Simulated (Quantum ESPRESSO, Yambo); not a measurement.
# Excitons of ZnSe (Stilleite) on ever denser meshes, part 4 of 4

Aim: the absorption spectrum of ZnSe (Stilleite) with electron-hole interaction, and what each part of the kernel does.

Quantum ESPRESSO 7.5 and Yambo 5.3.0; PBE and many-body steps on it, plane waves. Known limits of the many-body steps: not at the basis limit; no spin-orbit coupling; coarse k mesh; bindings not settled in the k mesh.

So far. Step 16 (Triplet (no exchange term)): The lowest triplet lies at 1.867 eV; without spin-orbit coupling triplets are dark, so no spectrum is read. Step 17 (Empty states on the mesh, 10×10×10 mesh, 32 bands): On this mesh the gap is 1.291 eV.

## Step 19: k mesh (10×10×10)

This step: Bethe-Salpeter equation on PBE with a scissors shift, plane waves, norm-conserving pseudopotentials.

bse12.in reads:

```
optics
bss
bse
em1s
dipoles
rim_cut
RandQpts= 1000000
RandGvec= 1 RL
Chimod= "HARTREE"
BSKmod= "SEX"
BSEmod= "resonant"
BSSmod= "d"
BSENGexx= 20 Ry
BSENGBlk= 4 Ry
% BSEQptR
 1 | 1 |
%
% BSEBands
 20 | 23 |
%
% BEnRange
 0 | 4 | eV
%
% BDmRange
 0.1 | 0.1 | eV
%
BEnSteps= 81
% BLongDir
 1 | 0 | 0 |
%
% BndsRnXs
 14 | 32 |
%
NGsBlkXs= 4 Ry
% LongDrXs
 1 | 1 | 1 |
%
% KfnQP_E
 0.751 | 1.0 | 1.0 |
%
WRbsWF
FFTGvecs= 47 Ry
```

Command:

```
$ OMP_NUM_THREADS=1 mpirun -n 8 yambo -F bse12.in -J bse12 -C bse12 > bse12.log
```

Log:

```text
 Yambo, version 5.3.0

 [02] CORE Variables Setup
 =========================

  [... cell, symmetries and grids as in the set-up ...]

  [02.05] Energies & Occupations
  ==============================

  [X] === General ===
  [X] Electronic Temperature                        :  0.000000  0.000000 [eV K]
  [X] Bosonic    Temperature                        :  0.000000  0.000000 [eV K]
  [X] Finite Temperature mode                       : no
  [X] El. density                                   :  0.96675E+24 [cm-3]
[...]
==========================================================

   [BSE] Exchange components :   531
   [BSE] Correlation components :    59   331

    [08.01.05.01] Screened interaction header I/O
    =============================================

    [08.01.05.02] Main kernel loop
    ==============================

    [08.01.05.03] Wave-Function Phases
    ==================================

    [BSE] WF phases found       :  54.41046 [o/o]

   [08.01.06] BSE solver(s) @q1
   ============================

   [SLK-Digonalization]  Pools        :  2
   [SLK-Digonalization]  BLACS grid   :  2  2

   [08.01.07] Diago Solver @q1
   ===========================

 [11] Game Over & Game summary
```

This step gave:

| Item | Value |
| --- | --- |
| transitions in the window | 3000 |
| direct gap of the transition levels | 2.042 eV |
| lowest state | 1.897 eV |
| first strong exciton (over a fiftieth of the strongest listed) | 1.897 eV |
| binding of the lowest state below the direct gap | 0.1449 eV |
| Coulomb term of one mesh cell | 0.1649 eV |

The binding is 0.88 times the screened Coulomb term of one mesh cell (0.16 eV), so it is not shown settled.

The lowest state lies at 1.897 eV, 0.145 eV under the direct gap.

## Step 20: Triplet (no exchange term)

bse13.in, as its differences from bse12.in of step 19:

```diff
@@ -12,3 +12,3 @@
 BSSmod= "d"
-BSENGexx= 20 Ry
+BSENGexx= 1 RL
 BSENGBlk= 4 Ry
```

Command:

```
$ OMP_NUM_THREADS=1 mpirun -n 8 yambo -F bse13.in -J bse13,bse12_W -C bse13 > bse13.log
```

Log:

```text
 Yambo, version 5.3.0

 [02] CORE Variables Setup
 =========================

  [... cell, symmetries and grids as in the set-up ...]

  [02.05] Energies & Occupations
  ==============================

  [X] === General ===
  [X] Electronic Temperature                        :  0.000000  0.000000 [eV K]
  [X] Bosonic    Temperature                        :  0.000000  0.000000 [eV K]
  [X] Finite Temperature mode                       : no
  [X] El. density                                   :  0.96675E+24 [cm-3]
[...]
=========================================

  [WARNING] [r,Vnl^pseudo] included in position and velocity dipoles.

  [WARNING] In case H contains other non local terms, these are neglected

 [07] Static Dielectric Matrix
 =============================

    [08.01.05.02] Main kernel loop
    ==============================

    [08.01.05.03] Wave-Function Phases
    ==================================

    [BSE] WF phases found       :  54.41046 [o/o]

   [08.01.06] BSE solver(s) @q1
   ============================

   [SLK-Digonalization]  Pools        :  2
   [SLK-Digonalization]  BLACS grid   :  2  2

   [08.01.07] Diago Solver @q1
   ===========================

 [11] Game Over & Game summary
```

The lowest triplet lies at 1.896 eV; without spin-orbit coupling triplets are dark, so no spectrum is read.

## Step 21: Empty states on the mesh, 12×12×12 mesh, 32 bands

This step: Quantum ESPRESSO 7.5; DFT, PBE, plane waves, norm-conserving pseudopotentials.

pw.in reads:

```
&control
  calculation = 'nscf'
  prefix = 'x'
  outdir = 'o'
  pseudo_dir = 'pseudo'
/
&system
  ibrav = 0
  nat = 2
  ntyp = 2
  ecutwfc = 104.0
  nbnd = 32
  force_symmorphic = .true.
/
&electrons
  conv_thr = 1e-9
  electron_maxstep = 80
  diago_full_acc = .true.
  diago_thr_init = 5e-6
/
ATOMIC_SPECIES
  Zn 65.38 Zn.upf
  Se 78.971 Se.upf
CELL_PARAMETERS angstrom
  -0.0000000000 2.8338000000 2.8338000000
  2.8338000000 -0.0000000000 2.8338000000
  2.8338000000 2.8338000000 0.0000000000
ATOMIC_POSITIONS crystal
  Zn 0.0000000000 0.0000000000 0.0000000000
  Se 0.2500000000 0.2500000000 0.2500000000
K_POINTS automatic
  12 12 12 0 0 0
```

Command:

```
$ OMP_NUM_THREADS=1 mpirun -n 8 pw.x -nk 4 -in pw.in > pw.out
```

Log:

```text
[banner, memory and clock lines left out]
Program PWSCF v.7.5 starts

     Atomic positions and unit cell read from directory:
     o/x.save/

     Message from routine setup:
     using ibrav=0 with symmetry is DISCOURAGED, use correct ibrav instead

     bravais-lattice index     =            0
     lattice parameter (alat)  =       7.5733  a.u.
     unit-cell volume          =     307.1384 (a.u.)^3
     number of atoms/cell      =            2
     number of atomic types    =            2
     number of electrons       =        44.00
[...]
k = 0.0589 0.0589-0.0589 (  5534 PWs)   bands (ev):

  -198.4430-137.9212-137.9212-137.9212-116.4660 -70.6257 -70.6256 -70.6256
[...]
k = 0.1179 0.1179-0.1179 (  5510 PWs)   bands (ev):

  -198.4430-137.9212-137.9212-137.9212-116.4660 -70.6257 -70.6257 -70.6257
[...]
2.2633   2.6032   2.6032   6.8758   8.5270   8.5270  11.3325  14.6604
    14.9952  14.9952  19.2604  19.2604  19.8097  21.3643  24.1038  24.1038

          k = 0.1768 0.1768-0.1768 (  5492 PWs)   bands (ev):

     [... further k-points ...]

     highest occupied, lowest unoccupied level (ev):     8.7791   10.0703

     XML data file, pseudopotentials, collected wavefunctions
```

It took 8.2 s on 8 MPI ranks; peak memory 0.43 GiB.

Numbers from this step:

```yaml
gap: 1.291 eV
k_of_the_valence_top: 0, 0, 0
k_of_the_conduction_bottom: 0, 0, 0
least_direct_gap: 1.291 eV
k_points_computed: 72
lowest_point_of_the_top_converged_band_above_the_valence_top: 13.07 eV
```

On this mesh the gap is 1.291 eV.

## Step 22: Conversion and set-up

This step: Yambo 5.3.0; conversion and set-up on PBE, plane waves, norm-conserving pseudopotentials.

Command:

```
$ (cd o/x.save; p2y > p2y.log; mv SAVE ../..); yambo > setup.log
```

Log:

```text
 Yambo, version 5.3.0

 [02] CORE Variables Setup
 =========================

  [02.01] Unit cells
  ==================

  Cell kind             :  FCC
  Atoms in the cell     :  Zn  Se
  number of Zn atoms    :  1
  number of Se atoms    :  1

  List of atomic masses
  Mass of Zn    :  65.38000
  Mass of Se    :  78.97100

  List of atomic coordinates    : [cc]
  Zn1       :  0.000000  0.000000  0.000000  order 1
  Se1       :  2.677553  2.677553  2.677553  order 2

  Alat factors          :  5.355106  5.355106  5.355106 [a.u.]
  Direct lattice volume :  307.1384 [a.u.]
[...]
Q [ 2]         [rlu]: -0.41878E-17  0.27511E-17  0.83333E-01
 Q [ 3]         [rlu]:  0.34523E-17  0.34523E-17  0.16667
[...]
Q [ 8]         [rlu]: -0.20102E-17  0.83333E-01  0.83333E-01
 Q [ 9]         [rlu]: -0.11127E-16  0.83333E-01  0.16667
 Q [10]         [rlu]: -0.22253E-16  0.83333E-01  0.25000
     [... 38 further rows ...]
 Q [49]         [rlu]:  0.083333  0.250000  0.333333
 Q [50]         [rlu]:  0.083333  0.250000  0.416667

 Remaining 22 points informations can be written running with -fatlog

  [03.01] X indexes
  =================

   [03.01.01] Sigma indexes
   ========================

 [06] Game Over & Game summary
```

## Step 23: k mesh (12×12×12)

This step: Bethe-Salpeter equation on PBE with a scissors shift, plane waves, norm-conserving pseudopotentials.

bse15.in, as its differences from bse13.in of step 20:

```diff
@@ -12,3 +12,3 @@
 BSSmod= "d"
-BSENGexx= 1 RL
+BSENGexx= 20 Ry
 BSENGBlk= 4 Ry
```

Command:

```
$ OMP_NUM_THREADS=1 mpirun -n 8 yambo -F bse15.in -J bse15 -C bse15 > bse15.log
```

Log:

```text
 Yambo, version 5.3.0

 [02] CORE Variables Setup
 =========================

  [... cell, symmetries and grids as in the set-up ...]

  [02.05] Energies & Occupations
  ==============================

  [X] === General ===
  [X] Electronic Temperature                        :  0.000000  0.000000 [eV K]
  [X] Bosonic    Temperature                        :  0.000000  0.000000 [eV K]
  [X] Finite Temperature mode                       : no
  [X] El. density                                   :  0.96675E+24 [cm-3]
[...]
==========================================================

   [BSE] Exchange components :   531
   [BSE] Correlation components :    59   331

    [08.01.05.01] Screened interaction header I/O
    =============================================

    [08.01.05.02] Main kernel loop
    ==============================

    [08.01.05.03] Wave-Function Phases
    ==================================

    [BSE] WF phases found       :  58.69502 [o/o]

   [08.01.06] BSE solver(s) @q1
   ============================

   [SLK-Digonalization]  Pools        :  2
   [SLK-Digonalization]  BLACS grid   :  2  2

   [08.01.07] Diago Solver @q1
   ===========================

 [11] Game Over & Game summary
```

This step gave:

```
transitions in the window                                      : 5184
direct gap of the transition levels                            : 2.042 eV
lowest state                                                   : 1.919 eV
first strong exciton (over a fiftieth of the strongest listed) : 1.919 eV
binding of the lowest state below the direct gap               : 0.1230 eV
Coulomb term of one mesh cell                                  : 0.1398 eV
```

The binding is 0.88 times the screened Coulomb term of one mesh cell (0.14 eV), so it is not shown settled.

The lowest state lies at 1.919 eV, 0.123 eV under the direct gap.

Field along x; broadening 0.1 eV; transition window only. Limits: finite bands, cutoff and mesh; no spin-orbit coupling; exciton not shown settled in the k mesh. Table of ε₂ by photon energy; read off at these points:

```
photon energy (eV)     BSE  no electron-hole interaction
              0.00  0.0567                        0.0411
              0.15  0.0619                        0.0443
              0.30  0.0680                        0.0480
              0.40  0.0727                        0.0507
              0.55  0.0809                        0.0555
              0.70  0.0908                        0.0611
              0.85   0.103                        0.0679
              0.95   0.114                        0.0734
              1.10   0.134                        0.0835
              1.25   0.162                        0.0972
              1.40   0.209                         0.117
              1.50   0.260                         0.137
              1.65   0.423                         0.188
              1.80    1.04                         0.320
              1.90    2.17                         0.585
              1.95    2.10                         0.876
              2.05    1.10                          1.51
              2.20   0.790                         0.614
              2.35    1.24                         0.467
              2.50    3.76                         0.705
              2.55    5.11                         0.934
              2.60    4.78                          1.34
              2.75    2.03                          2.79
              2.90    2.86                          1.23
              3.05    3.11                          1.71
              3.15    4.55                          1.63
              3.30    4.17                          2.32
              3.45    6.37                          1.98
              3.60    6.14                          2.89
              3.70    10.5                          2.44
              3.80    11.8                          3.25
              3.85    10.9                          4.26
              4.00    9.54                          6.38
```

## Step 24: Triplet (no exchange term)

bse16.in, as its differences from bse15.in of step 23:

```diff
@@ -12,3 +12,3 @@
 BSSmod= "d"
-BSENGexx= 20 Ry
+BSENGexx= 1 RL
 BSENGBlk= 4 Ry
```

Command:

```
$ OMP_NUM_THREADS=1 mpirun -n 8 yambo -F bse16.in -J bse16,bse15_W -C bse16 > bse16.log
```

Log:

```text
 Yambo, version 5.3.0

 [02] CORE Variables Setup
 =========================

  [... cell, symmetries and grids as in the set-up ...]

  [02.05] Energies & Occupations
  ==============================

  [X] === General ===
  [X] Electronic Temperature                        :  0.000000  0.000000 [eV K]
  [X] Bosonic    Temperature                        :  0.000000  0.000000 [eV K]
  [X] Finite Temperature mode                       : no
  [X] El. density                                   :  0.96675E+24 [cm-3]
[...]
=========================================

  [WARNING] [r,Vnl^pseudo] included in position and velocity dipoles.

  [WARNING] In case H contains other non local terms, these are neglected

 [07] Static Dielectric Matrix
 =============================

    [08.01.05.02] Main kernel loop
    ==============================

    [08.01.05.03] Wave-Function Phases
    ==================================

    [BSE] WF phases found       :  58.69502 [o/o]

   [08.01.06] BSE solver(s) @q1
   ============================

   [SLK-Digonalization]  Pools        :  2
   [SLK-Digonalization]  BLACS grid   :  2  2

   [08.01.07] Diago Solver @q1
   ===========================

 [11] Game Over & Game summary
```

The lowest triplet lies at 1.918 eV; without spin-orbit coupling triplets are dark, so no spectrum is read.

## Step 25: Spectrum in a wider window

bse17.in reads:

```
optics
bss
bse
em1s
dipoles
rim_cut
RandQpts= 1000000
RandGvec= 1 RL
Chimod= "HARTREE"
BSKmod= "SEX"
BSEmod= "resonant"
BSSmod= "h"
BSENGexx= 20 Ry
BSENGBlk= 4 Ry
% BSEQptR
 1 | 1 |
%
% BSEBands
 20 | 26 |
%
% BEnRange
 0 | 7 | eV
%
% BDmRange
 0.1 | 0.1 | eV
%
BEnSteps= 141
% BLongDir
 1 | 0 | 0 |
%
% BndsRnXs
 14 | 32 |
%
NGsBlkXs= 4 Ry
% LongDrXs
 1 | 1 | 1 |
%
% KfnQP_E
 0.751 | 1.0 | 1.0 |
%
BSHayTrs= -0.02
FFTGvecs= 47 Ry
```

Command:

```
$ OMP_NUM_THREADS=1 mpirun -n 8 yambo -F bse17.in -J bse17,bse15_W -C bse17 > bse17.log
```

Log:

```text
 Yambo, version 5.3.0

 [02] CORE Variables Setup
 =========================

  [... cell, symmetries and grids as in the set-up ...]

  [02.05] Energies & Occupations
  ==============================

  [X] === General ===
  [X] Electronic Temperature                        :  0.000000  0.000000 [eV K]
  [X] Bosonic    Temperature                        :  0.000000  0.000000 [eV K]
  [X] Finite Temperature mode                       : no
  [X] El. density                                   :  0.96675E+24 [cm-3]
[...]
============================

   [08.01.07] Haydock Solver in the optics basis @q1 using the hermitian scheme
   ============================================================================

   Accuracy (requested)      : -0.020000 [o/o]

   [WARNING] [EPS_extend] Possible inaccuracy in the EPS prolungation

   [WARNING] [EPS_extend] Possible inaccuracy in the EPS prolungation

   [WARNING] [EPS_extend] Possible inaccuracy in the EPS prolungation

[...]
[WARNING] [EPS_extend] Possible inaccuracy in the EPS prolungation

   [WARNING] [EPS_extend] Possible inaccuracy in the EPS prolungation
   Iterations                :  125

 [11] Game Over & Game summary
```

This step gave:

- transitions in the window: 20736
- direct gap of the transition levels: 2.042 eV

The program warns that the window of bands cuts a degenerate level, which breaks the symmetry of states and spectrum.

## Step 26: The runs together

```
                       run      mesh  transitions  broadening (eV)  direct gap (eV)  lowest state (eV)  binding (eV)  mesh cell's term (eV)  tallest peak (eV)  height
                  excitons     4×4×4          192              0.1            2.042              1.858         0.185                  0.217               3.65    55.2
triplet (no exchange term)     4×4×4          192              0.1            2.042              1.839         0.203                  0.217                  -       -
            k mesh (6×6×6)     6×6×6          648              0.1            2.042              1.845         0.197                  0.227               3.30    20.6
triplet (no exchange term)     6×6×6          648              0.1            2.042              1.838         0.204                  0.227                  -       -
            k mesh (8×8×8)     8×8×8         1536              0.1            2.042              1.870         0.172                  0.197               3.70    17.2
triplet (no exchange term)     8×8×8         1536              0.1            2.042              1.867         0.175                  0.197                  -       -
         k mesh (10×10×10)  10×10×10         3000              0.1            2.042              1.897         0.145                  0.165                  -       -
triplet (no exchange term)  10×10×10         3000              0.1            2.042              1.896         0.147                  0.165                  -       -
         k mesh (12×12×12)  12×12×12         5184              0.1            2.042              1.919         0.123                  0.140               3.80    11.8
triplet (no exchange term)  12×12×12         5184              0.1            2.042              1.918         0.124                  0.140                  -       -
spectrum in a wider window  12×12×12        20736              0.1            2.042                  -             -                      -               5.70    17.0
```

## Step 27: Results

| Property | Result |
| --- | --- |
| excitons | lowest state 1.858 eV (not settled in the k mesh) |
| triplet (no exchange term) | lowest state 1.839 eV (not settled in the k mesh) |
| k mesh (6×6×6) | lowest state 1.845 eV (not settled in the k mesh) |
| triplet (no exchange term) | lowest state 1.838 eV (not settled in the k mesh) |
| k mesh (8×8×8) | lowest state 1.870 eV (not settled in the k mesh) |
| triplet (no exchange term) | lowest state 1.867 eV (not settled in the k mesh) |
| k mesh (10×10×10) | lowest state 1.897 eV (not settled in the k mesh) |
| triplet (no exchange term) | lowest state 1.896 eV (not settled in the k mesh) |
| k mesh (12×12×12) | lowest state 1.919 eV (not settled in the k mesh) |
| triplet (no exchange term) | lowest state 1.918 eV (not settled in the k mesh) |

In words: On the 4×4×4 mesh the lowest exciton lies at 1.858 eV, 0.185 eV below the direct gap; one cell of the mesh carries a screened Coulomb term of 0.22 eV, so this binding is not shown settled. Between the two densest meshes the binding falls by 0.87 of the fall in the mesh cell's term (the screened Coulomb energy of a charge repeated on the supercell that the mesh stands for). The binding is still 0.9 times that term, so the mesh does not resolve the exciton and no limit can be drawn. Triplet (no exchange term), against «excitons (4×4×4)»: the lowest state moves by −0.019 eV (keys changed: BSENGexx). Triplets are dark. k mesh (6×6×6), against «excitons (4×4×4)»: the lowest state moves by −0.013 eV. Triplet (no exchange term), against «k mesh (6×6×6)»: the lowest state moves by −0.006 eV (keys changed: BSENGexx). Triplets are dark. k mesh (8×8×8), against «k mesh (6×6×6)»: the lowest state moves by +0.025 eV. Triplet (no exchange term), against «k mesh (8×8×8)»: the lowest state stays within 0.01 eV (keys changed: BSENGexx). Triplets are dark. k mesh (10×10×10), against «k mesh (8×8×8)»: the lowest state moves by +0.027 eV. Triplet (no exchange term), against «k mesh (10×10×10)»: the lowest state stays within 0.01 eV (keys changed: BSENGexx). Triplets are dark. k mesh (12×12×12), against «k mesh (10×10×10)»: the lowest state moves by +0.022 eV. Triplet (no exchange term), against «k mesh (12×12×12)»: the lowest state stays within 0.01 eV (keys changed: BSENGexx). Triplets are dark. A rigid shift treats all transitions alike. In the G0W0 table the openings from the upper filled bands to the empty bands at the same k run from +0.75 to +0.92 eV (median +0.84), where the shift is +0.75 eV, so peaks stand off by such differences. Lines within a few meV of each other can be one level split by numerical noise, or distinct levels. Screening is static and electronic alone, and only transitions inside the band window count. The 4×4×4 mesh is coarse for this cell, which bears on the long-range parts of exchange and screening. The many-body steps are scalar-relativistic: spin-orbit coupling is not in them.

[Paths, hosts, dates, memory and timing lines, banners, echoed tables and standing remarks are left out of the program output.]

[Logs are printed without paths, hosts, clocks, repeated set-up lines and the standing remarks that a program may print on its own settings, such as how far it seeks lower states.]

[Runs of the session that timed out or met a known fault of the program may be left out.]

[Hosts, paths, dates, database ids (printed as entryN), source tags and the programs' standing remarks are cut or masked in the printed files.]
